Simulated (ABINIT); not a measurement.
# Quasiparticle gap of Sr3BiN (Pm-3m) in ABINIT

How does a plane-wave GW calculation on Sr3BiN (Pm-3m) run from the first input to the gap?

Method: LDA and many-body steps on it, plane waves, in ABINIT 10.8.3.

### Step 1. Set-up

It takes space group Pm-3m (No. 221, cubic). Conventional cell: a = 5.235 Å, b = 5.235 Å, c = 5.235 Å, α = 90.00°, β = 90.00°, γ = 90.00°. Nearest to Sr lie 2 N at 2.62 Å. Nearest to Bi lie 12 Sr at 3.70 Å. N has 6 Sr at 2.62 Å nearest. Farther neighbours and most contacts between anions are not listed.

The cell and positions are those that the Materials Project relaxed with its own functionals (PBE, PBE+U or r2SCAN), kept fixed. Spin-orbit coupling is left out unless a step names it.

### Step 2. Ground state

This step: ABINIT 10.8.3; DFT, LDA, plane waves, norm-conserving pseudopotentials.

The ground-state density comes first.

The input, run.abi:

```
acell 3*1.0 Angstrom
rprim 
  5.234939930000 0.000000000000 0.000000000000
  0.000000000000 5.234939930000 0.000000000000
  0.000000000000 0.000000000000 5.234939930000
ntypat 3
znucl 38 83 7
natom 5
typat 1 1 1 2 3
xred 
  0.500000000000 0.500000000000 0.000000000000
  0.000000000000 0.500000000000 0.500000000000
  0.500000000000 0.000000000000 0.500000000000
  0.000000000000 0.000000000000 0.000000000000
  0.500000000000 0.500000000000 0.500000000000
pp_dirpath "pseudos"
pseudos "Sr.upf, Bi.upf, N.upf"
ecut 36
ngkpt 4 4 4
nshiftk 1
shiftk 0 0 0
kptopt 1
chksymbreak 0
nband 35
occopt 1
tolvrs 1e-10
nstep 60
prtwf 0
optforces 0
optstress 0
indata_prefix "in"
outdata_prefix "out"
tmpdata_prefix "tmp"
```

The run is started by

```console
$ OMP_NUM_THREADS=1 mpirun -n 4 abinit run.abi > log
```

Numbers of over 12 decimals in the logs are rounded to 6 here.

The program printed:

```text
.Version 10.8.3 of ABINIT. v10.8.2 released Aug 2026.

 Symmetries : space group Pm -3 m (#221); Bravais cP (primitive cubic)
================================================================================
 Values of the parameters that define the memory need of the present run
     intxc =       0    ionmov =       0      iscf =       7    lmnmax =       6
     lnmax =       6     mgfft =      54  mpssoang =       3    mqgrid =    3001
     natom =       5  nloc_mem =       1    nspden =       1   nspinor =       1
    nsppol =       1      nsym =      48    n1xccc =    2501    ntypat =       3
    occopt =       1   xclevel =       1
-    mband =          35        mffmem =           1         mkmem =           3
       mpw =       10003          nfft =      157464          nkpt =          10
================================================================================
  Rough estimation (10% accuracy) of disk space for files :
================================================================================

--------------------------------------------------------------------------------
------------- Echo of variables that govern the present computation ------------
--------------------------------------------------------------------------------
 -outvars: echo values of preprocessed input variables --------
            acell      1.8897261259E+00  1.8897261259E+00  1.8897261259E+00 Bohr

      chksymbreak           0
             ecut      3.60000000E+01 Hartree
-          fftalg         312

              ixc       -1012
              kpt      0.00000000E+00  0.00000000E+00  0.00000000E+00
                       2.50000000E-01  0.00000000E+00  0.00000000E+00
                       5.00000000E-01  0.00000000E+00  0.00000000E+00
                       2.50000000E-01  2.50000000E-01  0.00000000E+00
                       5.00000000E-01  2.50000000E-01  0.00000000E+00
                       5.00000000E-01  5.00000000E-01  0.00000000E+00
                       2.50000000E-01  2.50000000E-01  2.50000000E-01
                       5.00000000E-01  2.50000000E-01  2.50000000E-01
                       5.00000000E-01  5.00000000E-01  2.50000000E-01
                       5.00000000E-01  5.00000000E-01  5.00000000E-01
         kptrlatt        4    0    0      0    4    0      0    0    4
          kptrlen      3.95704110E+01
P           mkmem           3
            natom           5
            nband          35
            ngfft          54      54      54
             nkpt          10
            nstep          60
             nsym          48
           ntypat           3
              occ      2.000000  2.000000  2.000000  2.000000  2.000000  2.000000
                       2.000000  2.000000  2.000000  2.000000  2.000000  2.000000
                       2.000000  2.000000  2.000000  2.000000  2.000000  2.000000
                       2.000000  2.000000  2.000000  2.000000  2.000000  2.000000
                       2.000000  2.000000  2.000000  2.000000  2.000000  0.000000
                       0.000000  0.000000  0.000000  0.000000  0.000000
        optforces           0
        optstress           0
            prtwf           0
            rprim      5.2349399300E+00  0.0000000000E+00  0.0000000000E+00
                       0.0000000000E+00  5.2349399300E+00  0.0000000000E+00
[...]
spgroup         221

           tolvrs      1.00000000E-10

             xred      5.0000000000E-01  5.0000000000E-01  0.0000000000E+00
[...]
znucl       38.00000   83.00000    7.00000

================================================================================

 chkinp: Checking input parameters for consistency.

================================================================================
== DATASET  1 ==================================================================
-   mpi_nproc: 4, omp_nthreads: 1 (-1 if OMP is not activated)

--- !DatasetInfo
iteration_state: {dtset: 1, }
dimensions: {natom: 5, nkpt: 10, mband: 35, nsppol: 1, nspinor: 1, nspden: 1, mpw: 10003, }
cutoff_energies: {ecut:  36.0, pawecutdg:  -1.0, }
electrons: {nelect:   5.80000000E+01, charge:   0.00000000E+00, occopt:   1.00000000E+00, tsmear:   1.00000000E-02, }

 Real(R)+Recip(G) space primitive vectors, cartesian coordinates (Bohr,Bohr^-1):
 R(1)=  9.8926028  0.0000000  0.0000000  G(1)=  0.1010856  0.0000000  0.0000000
 R(2)=  0.0000000  9.8926028  0.0000000  G(2)=  0.0000000  0.1010856  0.0000000
 R(3)=  0.0000000  0.0000000  9.8926028  G(3)=  0.0000000  0.0000000  0.1010856
 Unit cell volume ucvol=  9.6812561E+02 bohr^3
 Angles (23,13,12)=  9.00000000E+01  9.00000000E+01  9.00000000E+01 degrees

 getcut: wavevector=  0.0000  0.0000  0.0000  ngfft=  54  54  54
         ecut(hartree)=     36.000   => boxcut(ratio)=   2.02100

--- Pseudopotential description ------------------------------------------------
- Sr Generated using ONCVPSP code by D. R. Hamann
- 38.00000  10.00000  180309                  znucl, zion, pspdat
12 -1012 2 -1 1812                            pspcod,pspxc,lmax,lloc,mmax
     nproj     2     2     2
  pspatm : epsatm=   12.22067766
         --- l  ekb(1:nproj) -->
[...]
pspatm: atomic psp has been read  and splines computed

- Bi Generated using ONCVPSP code by D. R. Hamann
- 83.00000  23.00000  180309                  znucl, zion, pspdat
12 -1012 2 -1 1454                            pspcod,pspxc,lmax,lloc,mmax
     nproj     2     2     2
  pspatm : epsatm=   28.50282335
         --- l  ekb(1:nproj) -->
[...]
pspatm: atomic psp has been read  and splines computed

- N Generated using ONCVPSP code by D. R. Hamann
-  7.00000   5.00000  180309                  znucl, zion, pspdat
12 -1012 1 -1 1058                            pspcod,pspxc,lmax,lloc,mmax
     nproj     2     2     0
  pspatm : epsatm=    5.30777321
         --- l  ekb(1:nproj) -->
[...]
pspatm: atomic psp has been read  and splines computed

   4.08741251E+03                                ecore*ucvol(ha*bohr**3)
--------------------------------------------------------------------------------

_setup2: Arith. and geom. avg. npw (full set) are    9987.297    9987.288

================================================================================

--- !BeginCycle
iteration_state: {dtset: 1, }
solver: {iscf: 7, nstep: 60, nline: 4, wfoptalg: 0, }
tolerances: {tolvrs: 1.00E-10, }

     iter   Etot(hartree)      deltaE(h)  residm     vres2
 ETOT  1  -344.83296099393    -3.448E+02 1.318E-01 3.110E+03
 ETOT  2  -344.29259195407     5.404E-01 3.234E-02 5.649E+03
 ETOT  3  -345.43332486667    -1.141E+00 1.720E-01 6.178E+02
 ETOT  4  -345.52818985618    -9.486E-02 2.740E-03 7.651E+00
 ETOT  5  -345.47888607381     4.930E-02 2.019E-03 3.231E+02
 ETOT  6  -345.52969028303    -5.080E-02 2.440E-04 1.115E+00
 ETOT  7  -345.52955078258     1.395E-04 3.330E-05 2.901E+00
 ETOT  8  -345.52988139382    -3.306E-04 1.281E-05 1.147E-01
 ETOT  9  -345.52991103608    -2.964E-05 2.255E-06 1.448E-02
 ETOT 10  -345.52991283288    -1.797E-06 8.062E-06 5.819E-04
 ETOT 11  -345.52991294003    -1.071E-07 5.317E-07 1.070E-05
 ETOT 12  -345.52991294286    -2.837E-09 3.155E-06 1.505E-07
 ETOT 13  -345.52991294285     1.393E-11 2.318E-07 2.720E-10
 ETOT 14  -345.52991294285    -2.842E-13 1.274E-06 1.474E-11

 At SCF step   14       vres2   =  1.47E-11 < tolvrs=  1.00E-10 =>converged.

--- !ResultsGS
iteration_state: {dtset: 1, }
comment   : Summary of ground state results
lattice_vectors:
- [  9.8926028,   0.0000000,   0.0000000, ]
- [  0.0000000,   9.8926028,   0.0000000, ]
- [  0.0000000,   0.0000000,   9.8926028, ]
lattice_lengths: [   9.89260,    9.89260,    9.89260, ]
lattice_angles: [ 90.000,  90.000,  90.000, ] # degrees, (23, 13, 12)
lattice_volume:   9.6812561E+02
convergence: {deltae: -2.842E-13, res2:  1.474E-11, residm:  1.274E-06, diffor:  0.000E+00, }
etotal    :  -3.45529913E+02
entropy   :   0.00000000E+00
fermie    :   2.56169248E-01
cartesian_stress_tensor: null
pressure_GPa: null
xred      :
- [  5.0000E-01,   5.0000E-01,   0.0000E+00, Sr]
- [  0.0000E+00,   5.0000E-01,   5.0000E-01, Sr]
- [  5.0000E-01,   0.0000E+00,   5.0000E-01, Sr]
- [  0.0000E+00,   0.0000E+00,   0.0000E+00, Bi]
- [  5.0000E-01,   5.0000E-01,   5.0000E-01,  N]
cartesian_forces: null
force_length_stats: {min: null, max: null, mean: null, }

 Integrated electronic density in atomic spheres:
 ------------------------------------------------
 Atom  Sphere_radius  Integrated_density
[...]
================================================================================

 ----iterations are completed or convergence reached----

 Mean square residual over all n,k,spin=   37.589E-10; max=  12.744E-07
 reduced coordinates (array xred) for    5 atoms
[...]
0.000000000000      0.500000000000      0.500000000000
       0.500000000000      0.000000000000      0.500000000000
       0.000000000000      0.000000000000      0.000000000000
       0.500000000000      0.500000000000      0.500000000000
 rms dE/dt=  0.0000E+00; max dE/dt=  0.0000E+00; dE/dt below (all hartree)
    1       0.000000000000      0.000000000000      0.000000000000
    2       0.000000000000      0.000000000000      0.000000000000
    3       0.000000000000      0.000000000000      0.000000000000
    4       0.000000000000      0.000000000000      0.000000000000
    5       0.000000000000      0.000000000000      0.000000000000

 cartesian coordinates (angstrom) at end:
    1      2.617470     2.617470     0.000000
    2      0.000000     2.617470     2.617470
    3      2.617470     0.000000     2.617470
    4      0.000000     0.000000     0.000000
    5      2.617470     2.617470     2.617470
 length scales=  1.889726125908  1.889726125908  1.889726125908 bohr
              =  1.000000000000  1.000000000000  1.000000000000 angstroms
 prteigrs : about to open file out_EIG
 Fermi (or HOMO) energy (hartree) =   0.25617   Average Vxc (hartree)=  -0.35889
 Eigenvalues (hartree) for nkpt=  10  k points:
 kpt#   1, nband= 35, wtk=  0.01563, kpt=  0.0000  0.0000  0.0000 (reduced coord)
  -5.34837   -3.06747   -3.06747   -3.06747   -1.03006   -1.02648   -1.02648   -0.54174
  -0.54174   -0.54174   -0.54156   -0.54156   -0.38127   -0.38127   -0.38127   -0.37147
  -0.37147   -0.37147   -0.35804   -0.35804   -0.35804   -0.17185   -0.11965    0.22299
   0.22299    0.22299    0.25617    0.25617    0.25617    0.26567    0.26567    0.26673
   0.30472    0.30472    0.30472
 prteigrs : prtvol=0 or 1, do not print more k-points.

--- !EnergyTerms
iteration_state     : {dtset: 1, }
comment             : Components of total free energy in Hartree
kinetic             :  9.93138226339018E+01
hartree             :  9.62103725542495E+01
xc                  : -6.35188540781802E+01
Ewald energy        : -1.91540575268055E+02
psp_core            :  4.22198572217128E+00
local_psp           : -3.17749561251568E+02
non_local_psp       :  2.75328967446318E+01
total_energy        : -3.45529912942849E+02
total_energy_eV     : -9.40234792062806E+03
band_energy         : -4.54977763518848E+01

== END DATASET(S) ==============================================================
================================================================================

 -outvars: echo values of variables after computation  --------
           etotal     -3.4552991294E+02
            nband          35
             nkpt          10
          spgroup         221
 [... the other variables as echoed above ...]

 Calculation completed.
```

The job ended after 61 s (4 MPI ranks of Arm Neoverse V1, shared host; peak memory 0.42 GiB; 4 min of CPU time).

This step gave:

* total energy: -9402.3479 eV
* gap: 0.2585 eV
* k of the valence top: 0, 0, 0
* k of the conduction bottom: 0, 0, 0
* least direct gap: 0.2585 eV

The gap is direct, at Γ.

[end of part 1 of 3]

[Paths, hosts, dates, memory and timing lines, banners, echoed tables and standing remarks are left out of the program output.]

[Logs are printed without paths, hosts, clocks, repeated set-up lines and the standing remarks that a program may print on its own settings, such as how far it seeks lower states.]

[Runs of the session that timed out or met a known fault of the program may be left out.]

[Hosts, paths, dates, database ids (printed as entryN), source tags and the programs' standing remarks are cut or masked in the printed files.]

[G0W0 gaps are taken among the corrected bands and points alone; a level outside them can change the order at an edge.]

[Where the unnamed code stands beside ABINIT at settings called matched, ABINIT's density can come from a denser mesh and the files from another edition; pairs whose starting gaps differed by over 0.03 eV were left out, so agreement reads better than it is.]
